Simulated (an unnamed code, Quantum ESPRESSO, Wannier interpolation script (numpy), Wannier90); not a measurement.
# VAu4: anomalous Hall and Nernst conductivities from Wannier functions, part 4 of 4

Wanted: a Wannier model of VAu4 with spin–orbit coupling, checked against the run, and its Hall response.

Quantum ESPRESSO and Wannier90; PBE, plane waves, spinors with spin–orbit coupling; Wannier interpolation.

So far. Step 9 (Sums over the zone): On the meshes from coarse to fine the spin Hall component z:xy at 300 K reads 457, 453 and 450 (hbar/e) S/cm. The last step changes it by under 1 %, so at the Fermi energy the sum has settled for this model.

## 10. Spin Hall conductivity by postw90

Level of this step: PBE plane-wave DFT on spinors with spin-orbit coupling, PseudoDojo norm-conserving fully relativistic potentials; Wannier interpolation, rigid bands, intrinsic parts; majority spin along the axis (Wannier90).

postw90 gives one component by its own formula, as a check of size and sign.

Input file w.win:

```
(the same file with)
berry = true
berry_task = shc
shc_method = qiao
berry_kmesh = 12 12 12
shc_alpha = 1
shc_beta = 2
shc_gamma = 3
kubo_adpt_smr = false
kubo_smr_fixed_en_width = 0.05
fermi_energy_min = 18.4937
fermi_energy_max = 20.4937
fermi_energy_step = 0.1
```

Launch:

```console
$ OMP_NUM_THREADS=1 mpirun -n 8 postw90.x w > shc.out
```

What it wrote:

```text
[excerpt: banners, tables of k-points and intermediate centres left out]
                                    SYSTEM
                                    ------
                              Lattice Vectors (Ang)
                    a_1    -3.245525   3.245525   2.015028
                    a_2     3.245525  -3.245525   2.015028
                    a_3     3.245525   3.245525  -2.015028
                   Unit Cell Volume:      84.90066  (Ang^3)
                        Reciprocal-Space Vectors (Ang^-1)
                    b_1    -0.000000   0.967977   1.559081
                    b_2     0.967977  -0.000000   1.559081
                    b_3     0.967977   0.967977   0.000000
 *----------------------------------------------------------------------------*
 |   Site       Fractional Coordinate          Cartesian Coordinate (Ang)     |
 +----------------------------------------------------------------------------+
 | v    1   0.00000   0.00000   0.00000   |    0.00000   0.00000   0.00000    |
 | au   1   0.60342   0.20474   0.80816   |    1.32900   3.91681   0.00000    |
 | au   2   0.39658   0.79526   0.19184   |    1.91652  -0.67128   2.01503    |
 | au   3   0.20474   0.39658   0.60133   |    2.57424   1.32900  -0.00000    |
 | au   4   0.79526   0.60342   0.39867   |    0.67128   1.91652   2.01503    |
 *----------------------------------------------------------------------------*
 *-------------------------------- POSTW90 -----------------------------------*
 |  Number of Wannier Functions               :                90             |
 |  Number of electrons per state             :                 1             |
 |  Scissor shift applied to conduction bands :             0.000             |
 |  Number of valence bands                   :       not defined             |
[... cut ...]
 +----------------------------------------------------------------------------+
 | Completeness relation is fully satisfied [Eq. (B1), PRB 56, 12847 (1997)]  |
 +----------------------------------------------------------------------------+
 |                  b_k Vectors (Ang^-1) and Weights (Ang^2)                  |
 |                  ----------------------------------------                  |
 |            No.         b_k(x)      b_k(y)      b_k(z)        w_b           |
 |            ---        --------------------------------     --------        |
 +----------------------------------------------------------------------------+
 |                           b_k Directions (Ang^-1)                          |
 |                           -----------------------                          |
 |            No.           x           y           z                         |
 |            ---        --------------------------------                     |
 +----------------------------------------------------------------------------+
 Reading restart information from file w.chk :
 written on   at 03:27:39 ... done
 Reading overlaps from w.mmn in get_AA_R
 Reading spin matrices from w.spn in get_SS_R : Created
 Reading spin matrices from w.spn in get_SHC_R : Created
 Reading overlaps from w.mmn in get_SHC_R
 Properties calculated in module  b e r r y
   * Spin Hall Conductivity
     Qiao's SHC (Phys.Rev.B 98.214402)
     Fermi energy scan
 Calculation started
 Interpolation grid: 12 12 12
 Using fixed smearing
       fixed smearing width    0.050 eV
 Output data files related to Spin Hall conductivity:
   * w-shc-fermiscan.dat
 All done: postw90 exiting
[key lines of the parts left out:]
|  Fermi energy     :      21 steps from   18.494 to   20.494 eV             |
```

The job ended (8 MPI ranks of Arm Neoverse V2, shared host).

T = 0 K, mesh [12, 12, 12]. Spin Hall conductivity, z:xy against shift of the Fermi energy, zero at the Fermi energy typed for the model:

```
shift of the Fermi energy (eV)  spin Hall conductivity, z:xy ((hbar/e) S/cm)
                        -1.000                                           369
                        -0.900                                           154
                        -0.800                                           207
                        -0.700                                           277
                        -0.600                                           322
                        -0.500                                           247
                        -0.400                                           311
                        -0.300                                           377
                        -0.200                                           266
                        -0.100                                           372
                         0.000                                           368
                         0.100                                           536
                         0.200                                           540
                         0.300                                           663
                         0.400                                           187
                         0.500                                          70.2
                         0.600                                           224
                         0.700                                         -89.9
                         0.800                                           114
                         0.900                                           309
                         1.000                                           106
```

The scan is centred on the Fermi energy typed for the model. At zero temperature and on this coarse mesh it is a rough check: at zero shift it gives 368, and the dense sum at 300 K gave 450 for this component. The two also damp close pairs of states differently (0.05 and 0.02 eV), which matters where spin–orbit splittings are that small.

## 11. By hand

The volume an atom is 16.98 Å³, and its cube root, d = 2.57 Å, serves as a length scale. One conductance quantum over that length gives (e²/h)/d = 3.874×10⁻⁵ S / 2.57×10⁻⁸ cm = 1507 S/cm. The computed -1176 S/cm is -0.78 of that. For a sample with a resistivity of 50 μΩ cm (σ = 2×10⁴ S/cm, a value assumed for the example) the Hall angle would be -1176/20000 = -5.9 %.

## 12. Outcome

| Quantity | Value |
| --- | --- |
| state | ferromagnetic |
| anomalous Hall conductivity at 300 K (yz, zx, xy) | 0, 0, -1176 S/cm |
| anomalous Nernst conductivity at 300 K (yz, zx, xy) | 0, 0, 1.19 A/(m K) |
| spin Hall conductivity z:xy (spin:current,field) at 300 K | 450 (hbar/e) S/cm |
| Wannier functions | 90, miss along the path 5.8 meV r.m.s. near the Fermi energy |

In words: At 300 K the intrinsic Hall conductivity along the spin axis is -1176 S/cm. The spin Hall conductivity z:xy is 450 (hbar/e) S/cm, a sizeable value. Within ±1.0 eV this spin Hall component is largest in size, about 801, with the Fermi energy shifted by 0.15 eV; away from zero shift the mesh wasn't checked. A shift of the Fermi energy by ±0.1 eV moves the largest component between -1249 and -926 S/cm. The Nernst value follows the slope of the Hall curve: the Mott formula on that slope gives 1.3 A/(m K) against 1.2 from the full integral. The curvature on the map reaches about 147 Å². The search found 16 touching points with a Chern number within 0.2 eV of the Fermi energy; their charges sum to +6, so the list is not whole. In the results only the spin Hall component with the spin along the moments is given; where spin–orbit splittings are small, it also hangs on the damping of close pairs (0.02 eV here). Only the intrinsic part is computed; wherever there are carriers, scattering adds side-jump and skew parts of either sign. The typed magnetic state was kept; it was not shown to be the lowest, and a real sample may order otherwise. The cell comes from a database of computed structures and need not be a phase that has been made.

[Logs and program files are shortened in this print: banners, set-up blocks, solver, clock and traceback lines can be left out without a mark of their own.]

[Logs are printed without paths, hosts, clocks, repeated set-up lines and the standing remarks that a program may print on its own settings, such as how far it seeks lower states.]

[Hosts, paths, dates, database ids (printed as entryN), source tags and the programs' standing remarks are cut or masked in the printed files.]

[Where a cell is said to come from a database of computed structures, the database is the Materials Project.]

[Lattice constants of own cells that a recipe calls measured were typed without a cited source.]

[This study's Quantum ESPRESSO runs used version 7.5.]
